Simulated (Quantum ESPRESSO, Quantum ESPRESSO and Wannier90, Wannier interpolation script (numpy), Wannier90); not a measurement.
**Berry curvature and Hall response of Fe3Ge**

Wanted: a Wannier model of Fe3Ge with spin–orbit coupling, checked against the run, and its Hall response.

Main program and level: Quantum ESPRESSO and Wannier90; PBE, plane waves, spinors with spin–orbit coupling; Wannier interpolation.

This is a report of a sequence of runs, with most program output left out.

**1. Starting point**

Symmetry: Fm-3m, No. 225, cubic system. Conventional cell: a = 5.751 Å, b = 5.751 Å, c = 5.751 Å, α = 90.00°, β = 90.00°, γ = 90.00°. Nearest to Fe lie 8 Fe at 2.49 Å. Fe has 4 Ge at 2.49 Å and 4 Fe at 2.49 Å nearest. Nearest to Ge lie 8 Fe at 2.49 Å. Farther neighbours are not listed.

Structure file:

```cif
data_structure
_symmetry_space_group_name_H-M 'P 1'
_symmetry_Int_Tables_number 1
_cell_length_a 4.0667
_cell_length_b 4.0667
_cell_length_c 4.0667
_cell_angle_alpha 60.000
_cell_angle_beta 60.000
_cell_angle_gamma 60.000
_cell_volume 47.56
loop_
_atom_site_label
_atom_site_type_symbol
_atom_site_fract_x
_atom_site_fract_y
_atom_site_fract_z
_atom_site_occupancy
Fe1 Fe 0.50000 0.50000 0.50000 1
Fe2 Fe 0.25000 0.25000 0.25000 1
Fe3 Fe 0.75000 0.75000 0.75000 1
Ge4 Ge 0.00000 0.00000 0.00000 1
```

The cell is taken from the Materials Project. The cell comes from a database of computed structures and need not be a phase that has been made.

**2. Self-consistent run**

Anomalous and spin Hall currents need spin–orbit coupling here, so the states are spinors from the start. The run fixes the density and the energy scale for the windows of the Wannier step. With the coupling on, the direction of the moments lowers the symmetry and decides which components may be finite.

Starting order: parallel moments, majority spin along (0.00, 0.00, 1.00).

Contents of scf.in:

```
&control
  calculation = 'scf', prefix = 'w', outdir = './tmp', pseudo_dir = './pseudo'
/
&system
  ibrav = 0, nat = 4, ntyp = 2
  ecutwfc = 77
  occupations = 'smearing', smearing = 'fd', degauss = 0.003675
  nbnd = 99
  noncolin = .true., lspinorb = .true.
  starting_magnetization(1) = 0.262, angle1(1) = 0.0000, angle2(1) = 0.0000
/
&electrons
  conv_thr = 1e-09, mixing_beta = 0.4, mixing_mode = 'plain', electron_maxstep = 100
/
CELL_PARAMETERS angstrom
 0.00000000 2.87558543 2.87558543
 2.87558543 0.00000000 2.87558543
 2.87558543 2.87558543 0.00000000
ATOMIC_SPECIES
 Fe 1.0 Fe.upf
 Ge 1.0 Ge.upf
ATOMIC_POSITIONS crystal
 Fe 0.50000000 0.50000000 0.50000000
 Fe 0.25000000 0.25000000 0.25000000
 Fe 0.75000000 0.75000000 0.75000000
 Ge 0.00000000 0.00000000 0.00000000
K_POINTS automatic
 6 6 6 0 0 0
```

Run with:

```
$ OMP_NUM_THREADS=1 mpirun -n 4 pw.x -nk 4 -in scf.in > scf.out
```

The job ended after 2 min (4 MPI ranks of Intel Xeon 6975P-C (Granite Rapids), shared host; 7.8 min of CPU time).

This step gave:

```
Fermi energy           : 18.72 eV
magnetization          : 0, 0, 5.8 μB
absolute magnetization : 6.35 μB
```

Spin moment in the sphere by atom:

```tsv
atom	x (μB)	y (μB)	z (μB)	size
Fe1	0.00	0.00	2.57	2.57
Fe2	0.00	0.00	1.73	1.73
Fe3	0.00	0.00	1.73	1.73
Ge4	0.00	0.00	-0.06	0.06
```

The run ends ferromagnetic, in the typed pattern.

**3. Reference path**

A path that lies mostly off the mesh serves as the test of the interpolation.

Contents of bands.in:

```
&control
  calculation = 'bands', prefix = 'w', outdir = './tmp', pseudo_dir = './pseudo', verbosity = 'low'
/
&system
  ibrav = 0, nat = 4, ntyp = 2
  ecutwfc = 77
  occupations = 'smearing', smearing = 'fd', degauss = 0.003675
  nbnd = 99
  noncolin = .true., lspinorb = .true.
  starting_magnetization(1) = 0.262, angle1(1) = 0.0000, angle2(1) = 0.0000
/
&electrons
  conv_thr = 1e-09, mixing_beta = 0.4, mixing_mode = 'plain', electron_maxstep = 100, diago_full_acc = .true.
/
CELL_PARAMETERS angstrom
 0.00000000 2.87558543 2.87558543
 2.87558543 0.00000000 2.87558543
 2.87558543 2.87558543 0.00000000
ATOMIC_SPECIES
 Fe 1.0 Fe.upf
 Ge 1.0 Ge.upf
ATOMIC_POSITIONS crystal
 Fe 0.50000000 0.50000000 0.50000000
 Fe 0.25000000 0.25000000 0.25000000
 Fe 0.75000000 0.75000000 0.75000000
 Ge 0.00000000 0.00000000 0.00000000
K_POINTS crystal_b
6
 0.00000000 0.00000000 0.00000000 10
 0.50000000 0.00000000 0.50000000 10
 0.62500000 0.25000000 0.62500000 10
 0.37500000 0.37500000 0.75000000 10
 0.00000000 0.00000000 0.00000000 10
 0.50000000 0.50000000 0.50000000 10
```

Run with:

```
$ OMP_NUM_THREADS=1 mpirun -n 4 pw.x -nk 4 -in bands.in > bands.out
```

Elapsed: 84 s, on 4 MPI ranks.

**4. Non-self-consistent run**

This interface needs every point of a uniform mesh, without symmetry, and many empty states for the outer window.

Contents of nscf.in:

```
&control
  calculation = 'nscf', prefix = 'w', outdir = './tmp', pseudo_dir = './pseudo', verbosity = 'low'
/
&system
  ibrav = 0, nat = 4, ntyp = 2
  ecutwfc = 77
  occupations = 'smearing', smearing = 'fd', degauss = 0.003675
  nbnd = 160
  noncolin = .true., lspinorb = .true.
  starting_magnetization(1) = 0.262, angle1(1) = 0.0000, angle2(1) = 0.0000
  nosym = .true., noinv = .true.
/
&electrons
  conv_thr = 1e-09, mixing_beta = 0.4, mixing_mode = 'plain', electron_maxstep = 100, diago_full_acc = .true.
/
CELL_PARAMETERS angstrom
 0.00000000 2.87558543 2.87558543
 2.87558543 0.00000000 2.87558543
 2.87558543 2.87558543 0.00000000
ATOMIC_SPECIES
 Fe 1.0 Fe.upf
 Ge 1.0 Ge.upf
ATOMIC_POSITIONS crystal
 Fe 0.50000000 0.50000000 0.50000000
 Fe 0.25000000 0.25000000 0.25000000
 Fe 0.75000000 0.75000000 0.75000000
 Ge 0.00000000 0.00000000 0.00000000
K_POINTS crystal
64
 0.0000000000 0.0000000000 0.0000000000 0.01562500
 0.0000000000 0.0000000000 0.2500000000 0.01562500
 0.0000000000 0.0000000000 0.5000000000 0.01562500
 ... (the rest of the uniform mesh)
```

Run with:

```
$ OMP_NUM_THREADS=1 mpirun -n 4 pw.x -nk 4 -in nscf.in > nscf.out
```

The job ended after 3.2 min (4 MPI ranks).

**5. The interface to Wannier90**

Overlaps between neighbouring points give spreads and the position operator; the spin matrices serve the spin current.

Contents of pw2wan.in:

```
&inputpp
  outdir = './tmp', prefix = 'w', seedname = 'w'
  write_mmn = .true., write_amn = .true., write_spn = .true., spn_formatted = .true.
/
```

Run with:

```
$ OMP_NUM_THREADS=1 mpirun -n 4 pw2wannier90.x -in pw2wan.in > pw2wannier90.out
```

It took 43 s on 4 MPI ranks.

**6. Subspace and localisation**

Wannier90 first disentangles the subspace, then fixes the gauge.

Contents of w.win:

```
num_wann = 62
num_bands = 126
exclude_bands = 1-34
dis_win_max = 62.08
dis_froz_max = 21.72
dis_num_iter = 200
dis_conv_tol = 1e-7
dis_mix_ratio = 0.8
num_iter = 200
conv_tol = 1e-6
conv_window = 4
num_print_cycles = 50
guiding_centres = true
spinors = true
spn_formatted = true
write_u_matrices = true
begin projections
f=0.500000,0.500000,0.500000:s;p;d
f=0.250000,0.250000,0.250000:s;p;d
f=0.750000,0.750000,0.750000:s;p;d
f=0.000000,0.000000,0.000000:s;p
end projections
begin unit_cell_cart
ang
 0.00000000 2.87558543 2.87558543
 2.87558543 0.00000000 2.87558543
 2.87558543 2.87558543 0.00000000
end unit_cell_cart
begin atoms_frac
Fe 0.50000000 0.50000000 0.50000000
Fe 0.25000000 0.25000000 0.25000000
Fe 0.75000000 0.75000000 0.75000000
Ge 0.00000000 0.00000000 0.00000000
end atoms_frac
mp_grid = 4 4 4
begin kpoints
 0.0000000000 0.0000000000 0.0000000000
 0.0000000000 0.0000000000 0.2500000000
 0.0000000000 0.0000000000 0.5000000000
 ... (the rest of the uniform mesh)
end kpoints
```

Run with:

```
$ OMP_NUM_THREADS=1 mpirun -n 4 wannier90.x w > wannier90.out
```

Wannier90's subspace iteration was stopped at its cap, which is common practice; the check of the interpolation is the first test of the model.

This step gave:

```
gauge-invariant spread : 37.99 Å²
diagonal spread        : 0.001001 Å²
off-diagonal spread    : 8.865 Å²
total spread           : 46.86 Å²
```

**7. Check of the interpolation**

Before any sum the model is held against the path.

Contents of w.win:

```
(the same file with)
geninterp = true
```

Run with:

```
$ OMP_NUM_THREADS=1 postw90.x w > geninterp.out
```

Wannier model against the run's bands. The electronic bands at the labelled points (eV, zero at the Fermi level; # counts the bands kept):

```tsv
point	#24	#25	#26	#27	#28	#29	#30	#31
Γ	0.73	0.76	0.78	1.54	1.54	1.60	1.61	2.08
halfway	-0.08	-0.08	0.43	0.95	1.11	1.39	1.51	1.54
X	-0.66	-0.65	-0.35	-0.33	-0.23	0.27	0.62	1.00
halfway	-0.60	-0.54	-0.47	-0.40	-0.24	0.44	0.49	0.98
U	-0.65	-0.57	-0.47	-0.19	0.00	0.09	0.88	0.91
halfway	-0.61	-0.61	-0.48	-0.09	0.03	0.07	0.94	0.98
K	-0.65	-0.58	-0.47	-0.19	0.00	0.09	0.87	0.92
halfway	-0.32	0.11	0.20	1.05	1.25	1.31	1.39	1.51
Γ	0.73	0.76	0.78	1.54	1.54	1.60	1.61	2.08
halfway	0.00	0.24	0.25	1.04	1.41	1.42	1.51	1.51
L	-0.68	-0.54	-0.26	-0.23	1.10	1.12	1.28	1.45
```

The same for DFT:

```tsv
point	#24	#25	#26	#27	#28	#29	#30	#31
Γ	0.73	0.76	0.78	1.54	1.54	1.60	1.61	2.08
X	-0.66	-0.65	-0.35	-0.33	-0.23	0.27	0.62	1.00
U	-0.64	-0.59	-0.48	-0.19	0.05	0.10	0.89	0.91
K	-0.64	-0.59	-0.47	-0.18	0.05	0.10	0.88	0.93
Γ	0.73	0.76	0.78	1.54	1.54	1.60	1.61	2.08
L	-0.68	-0.54	-0.26	-0.23	1.10	1.12	1.28	1.45
```

Read from the output:

| Item | Value |
| --- | --- |
| miss along the path near the Fermi energy, r.m.s. | 0.0083 eV |
| miss along the path near the Fermi energy, largest | 0.07 eV |

**8. Hall conductivity by postw90**

postw90 sums the same curvature point by point at zero temperature, here on a coarse mesh as a check of size and sign.

Contents of w.win:

```
(the same file with)
berry = true
berry_task = ahc
berry_kmesh = 12 12 12
fermi_energy_min = 17.7242
fermi_energy_max = 19.7242
fermi_energy_step = 0.1
```

Run with:

```
$ OMP_NUM_THREADS=1 mpirun -n 4 postw90.x w > ahc.out
```

T = 0 K, mesh [12, 12, 12]. The anomalous Hall conductivity by shift of the Fermi energy, zero at the Fermi energy typed for the model:

```tsv
shift of the Fermi energy (eV)	yz (S/cm)	zx (S/cm)	xy (S/cm)
-1.000	28.5	53	6.2
-0.900	18.4	-4.9	-162
-0.800	58.3	-18.2	-174
-0.700	-542	221	-6336
-0.600	593	325	1500
-0.500	16.7	1.2	-462
-0.400	27.1	20.6	-1276
-0.300	4.7	-7.7	-1096
-0.200	9.7	6.8	-526
-0.100	2.6	8.5	-399
0.000	380	-383	-4836
0.100	21.8	62.8	146
0.200	5.4	-20.2	-142
0.300	-0.5	-1.4	-244
0.400	-2.8	-2.7	-89
0.500	-2121	-166	3762
0.600	-96.2	-82.7	-61.7
0.700	-95.2	2.7	19.2
0.800	-0.4	-0.6	-52.1
0.900	15.6	24.3	-538
1.000	77.3	-63.6	-15.6
```

The scan is centred on the Fermi energy typed for the model. At zero temperature and on this coarse mesh it is a rough check: at zero shift it gives (380, -383, -4836) S/cm, and the dense sum at 300 K, made further on, gives (0, 0, -393). The two lie far apart, so the check confirms nothing.

**9. Interpolation on dense meshes**

The Berry curvature peaks sharply where spin–orbit coupling splits states near the Fermi energy, so the sum is repeated on finer meshes, and a temperature smooths the occupation step.

A script takes Wannier90's subspace and gauge as they are, with no iterations of its own, and reads the exact spin matrices. Pairs of states closer than 0.02 eV are damped in the spin and orbital sums (the key broadening serves the optics alone). Meshes are rounded to multiples of the Wannier mesh, and the results are averaged over the point group, which imposes its zeros and equalities. Vectors are given as (σ_yz, σ_zx, σ_xy). The axis is that of the majority spin, which the programs print as a positive magnetization (up less down electrons); the magnetic moment of electrons points against their spin, so papers that count along it give the other sign.

Contents of berry.in:

```
seed = w
model = wannier90
reduce_mesh = true
fermi_energy = 18.72420
temperature = 300
threads = 4
electrons = 28
moments = 0.000 0.000 2.570  0.000 -0.000 1.730  0.000 -0.000 1.730  0.000 0.000 -0.063
meshes = 20 20 20  44 44 44  64 64 64
outer_window = 6.58 62.08
frozen_window = 6.58 21.72
broadening = 0.05
plane = -0.5 -0.5 -0.0  1 0 0  0 1 0
plane_points = 61
node_window = 0.2
node_mesh = 10
```

Run with:

```
$ python berry.py berry.in
```

The model follows the run's bands within 1.5 eV of the Fermi energy to 8.3 meV r.m.s. and 70 meV at worst, inside the 50 and 400 meV that were set as limits.

On the meshes from coarse to fine the Hall conductivity along the spin axis at 300 K reads -390, -449 and -393 S/cm. The last step changes it by about 14 %, so the sum is not converged.

On the meshes from coarse to fine the spin Hall component z:xy at 300 K reads 16, 1 and 1 (hbar/e) S/cm. The value is small.

T = 300 K, mesh [64, 64, 64]. Anomalous Hall conductivity, xy against shift of the Fermi energy, zero at the neutral filling:

```tsv
shift of the Fermi energy (eV)	anomalous Hall conductivity, xy (S/cm)
-1.50	80.3
-1.40	-320
-1.30	-518
-1.20	-395
-1.10	-299
-1.00	68.4
-0.90	-21.6
-0.80	-514
-0.65	-1767
-0.55	-1430
-0.45	-1081
-0.35	-1286
-0.25	-665
-0.15	-492
-0.05	-398
0.00	-393
0.05	-355
0.15	-140
0.25	-164
0.35	-143
0.45	-118
0.55	-76
0.65	-56.1
0.80	-90.2
0.90	-92.9
1.00	237
1.10	534
1.20	627
1.30	72.3
1.40	984
1.50	1293
```

T = 300 K, mesh [64, 64, 64]. Spin Hall conductivity, z:xy against shift of the Fermi energy, zero at the neutral filling:

shift of the Fermi energy (eV), spin Hall conductivity, z:xy ((hbar/e) S/cm) and a bar from the least value:
```
    -1.50       -227 ######
    -1.35        -87 ############
    -1.20        -15 ###############
    -1.05       -130 ##########
    -0.95        -73 #############
    -0.80       -139 ##########
    -0.65        328 #############################
    -0.50        209 ########################
    -0.35       -371 
    -0.20        -51 #############
    -0.05          9 ################
     0.00          1 ################
     0.05          6 ################
     0.20         62 ##################
     0.35        101 ####################
     0.50        102 ####################
     0.65         59 ##################
     0.80         22 #################
     0.95       -143 ##########
     1.05       -239 ######
     1.20         75 ###################
     1.35          4 ################
     1.50        342 ##############################
```

Sign(Ω) log10(1 + |Ω|/Å²), Ω along z of the filled states over k along [1.0, 0.0, 0.0] and k along [0.0, 1.0, 0.0].

Ten even steps from '_' (-1.07) to '@' (1.30), each cell a mean:
```
::--====++**++++++++==================++++++++++**====--::::
--====++++++++++====================++++++++++======--------
====++++++==--==================++++++++++++++====--::----==
++++++++================----**@@##++++++++==========----==++
++++++--==========**%%##%%####**--::::--++==============++++
++++==========++%%%%++++++****++==--::::::--++======++++++++
++==========++%%++====++++++================::====++++++++++
============@@++============================::::++++++++++++
==========++%%++++++========================::__==++++++====
==========++****++==========================--..==**++======
========--@@##**==============================++####========
========####++==============================**##@@--========
======++**==..--==========================++****++==========
====++++++==__::========================++++++%%++==========
++++++++++++::::============================++@@============
++++++++======::================++++++====++@@++==========++
++++==========++--::::::--==++****++++++%%%%++==========++++
++================++--::::--**####%%##%%**==========--++++++
++==----==========++++++++##@@**====================++++++++
==----::::====++++++++++++++==================--==++++++====
--------======++++++++++====================++++**++++====--
::----====**++++++++++==================++++++++**++====--::
```
Columns: k along [1.0, 0.0, 0.0] from -0.5 to 0.5; rows upwards: k along [0.0, 1.0, 0.0] from -0.5 to 0.5.

Touching points found near the Fermi energy:

```tsv
k1	k2	k3	lower band of the model	E - EF (eV)	Chern number (0: line or unresolved)
0.0095	0.2473	0.2576	26	-0.067	0
-0.0107	0.3359	-0.3428	29	-0.077	0
0.244	0.0103	0.2542	26	-0.053	0
0.0279	0.423	0.4029	28	-0.118	0
0.01	-0.3359	0.3426	29	-0.077	0
-0.3361	0.0083	0.3423	29	-0.077	0
-0.2519	0.0099	-0.2414	26	-0.08	0
0.3216	-0.353	-0.0331	29	-0.075	0
0.3334	-0.0129	-0.3449	29	-0.077	0
-0.3383	0.3397	0.0028	29	-0.078	0
0.2373	-0.4602	0.302	28	-0.022	0
-0.462	0.2347	0.3033	28	-0.012	0
-0.0438	0.4028	0.3521	29	-0.09	0
0.361	0.311	-0.3269	29	-0.074	0
0.4006	0.0373	0.4303	29	-0.08	0
0.3341	-0.3203	0.3432	29	-0.08	0
-0.3208	0.3367	0.3475	29	-0.079	0
-0.3645	-0.3658	-0.3698	28	-0.062	-1
-0.1912	0.0014	0.312	28	-0.086	0
0.0015	-0.1933	0.3117	28	-0.088	0
0.395	-0.0571	0.3465	29	-0.086	0
-0.0016	0.3107	-0.1897	28	-0.084	0
0.3102	-0.0017	-0.1943	28	-0.087	0
0.3643	0.3656	0.3694	28	-0.061	1
0.4116	0.3928	0.0128	29	-0.08	0
-0.4035	-0.386	0.0035	29	-0.085	0
-0.062	-0.4032	-0.4577	29	-0.086	0
-0.3997	-0.0487	-0.4473	29	-0.09	0
0.4384	0.2202	0.2204	27	0.045	0
0.2173	0.439	0.2172	27	0.044	0
-0.2212	-0.4394	-0.2211	27	0.044	0
-0.4383	-0.2171	-0.2172	27	0.045	0
0.1326	0.1327	0.4588	27	-0.089	1
-0.0098	0.2549	0.2444	26	-0.09	0
-0.3256	-0.3256	-0.4602	27	-0.092	1
0.343	0.333	-0.3195	29	-0.082	0
2.00e-4	0.2206	-0.2184	27	0.044	0
-0.132	-0.1319	-0.4582	27	-0.09	-1
0.2191	0	-0.2201	27	0.044	0
-1.00e-4	-0.2189	0.2201	27	0.044	0
```

Lorentzian half width 0.05 eV; sound only where both levels lie in the frozen window. Interband conductivity against photon energy:

```tsv
photon energy (eV)	Re xx = Re yy (S/cm)	Re zz (S/cm)	Re xy (S/cm)	Im xy (S/cm)
0.000	2610	2655	-292	0
0.500	1940	1939	-147	-5
1.000	3004	2999	-167	-45
1.500	8884	8983	-540	-133
2.000	5838	5874	16	-185
2.500	6081	6060	23	-194
3.000	5359	5471	71	-141
3.500	4475	4463	23	-98
4.000	4269	4275	19	-114
4.500	4939	4931	25	-115
5.000	5572	5579	102	-80
5.500	4849	4853	74	-31
6.000	5760	5760	97	-2
```

**10. Spin Hall conductivity by postw90**

postw90 gives one component by its own formula, as a check of size and sign.

Contents of w.win:

```
(the same file with)
berry = true
berry_task = shc
shc_method = qiao
berry_kmesh = 12 12 12
shc_alpha = 1
shc_beta = 2
shc_gamma = 3
kubo_adpt_smr = false
kubo_smr_fixed_en_width = 0.1
fermi_energy_min = 17.7242
fermi_energy_max = 19.7242
fermi_energy_step = 0.1
```

Run with:

```
$ OMP_NUM_THREADS=1 mpirun -n 4 postw90.x w > shc.out
```

T = 0 K, mesh [12, 12, 12]. The spin Hall conductivity, z:xy by shift of the Fermi energy, zero at the Fermi energy typed for the model:

```tsv
shift of the Fermi energy (eV)	spin Hall conductivity, z:xy ((hbar/e) S/cm)
-1.000	-73.2
-0.900	-53.3
-0.800	-149
-0.700	41.7
-0.600	500
-0.500	-15.3
-0.400	-218
-0.300	-251
-0.200	-41.5
-0.100	-8.5
0.000	-2.1
0.100	10
0.200	46.6
0.300	53.4
0.400	53.6
0.500	55.9
0.600	27
0.700	16.2
0.800	2.2
0.900	-53.6
1.000	-154
```

The scan is centred on the Fermi energy typed for the model. At zero temperature and on this coarse mesh it is a rough check: at zero shift it gives -2.1, and the dense sum at 300 K gave 1.3 for this component. The two also damp close pairs of states differently (0.1 and 0.02 eV), which matters where spin–orbit splittings are that small.

**11. Results**

```
state                                                     : ferromagnetic
anomalous Hall conductivity at 300 K (yz, zx, xy)         : 0, 0, -393 S/cm
anomalous Nernst conductivity at 300 K                    : 0, 0, -0.27 A/(m K), in doubt
spin Hall conductivity z:xy (spin:current,field) at 300 K : 1 (hbar/e) S/cm
Wannier functions                                         : 62, miss along the path 8.3 meV r.m.s. near the Fermi energy
```

In words: At 300 K the intrinsic Hall conductivity along the spin axis is -393 S/cm (in doubt, see below). The spin Hall conductivity z:xy is 1 (hbar/e) S/cm (in doubt, see below). In doubt: the Hall value (not converged in the mesh), the Nernst value (not converged in the mesh; not checked against a second model) and the spin Hall value (on the coarsest mesh the averaging over the point group removed a part that isn't small against it). A shift of the Fermi energy by ±0.1 eV moves the largest component between -419 and -265 S/cm. The curvature is concentrated in small spots (up to 1686 Å² on the map), which is why the sums need dense meshes. The search found 5 touching points with a Chern number within 0.2 eV of the Fermi energy; their charges sum to +1, so the list is not whole. In the results only the spin Hall component with the spin along the moments is given; where spin–orbit splittings are small, it also hangs on the damping of close pairs (0.02 eV here). Only the intrinsic part is computed; wherever there are carriers, scattering adds side-jump and skew parts of either sign. The typed magnetic state was kept; it was not shown to be the lowest, and a real sample may order otherwise. The cell comes from a database of computed structures and need not be a phase that has been made.

[Logs and program files are shortened in this print: banners, set-up blocks, solver, clock and traceback lines can be left out without a mark of their own.]

[Logs are printed without paths, hosts, clocks, repeated set-up lines and the standing remarks that a program may print on its own settings, such as how far it seeks lower states.]

[Hosts, paths, dates, database ids (printed as entryN), source tags and the programs' standing remarks are cut or masked in the printed files.]

[Where a cell is said to come from a database of computed structures, the database is the Materials Project.]

[Lattice constants of own cells that a recipe calls measured were typed without a cited source.]

[This study's Quantum ESPRESSO runs used version 7.5.]
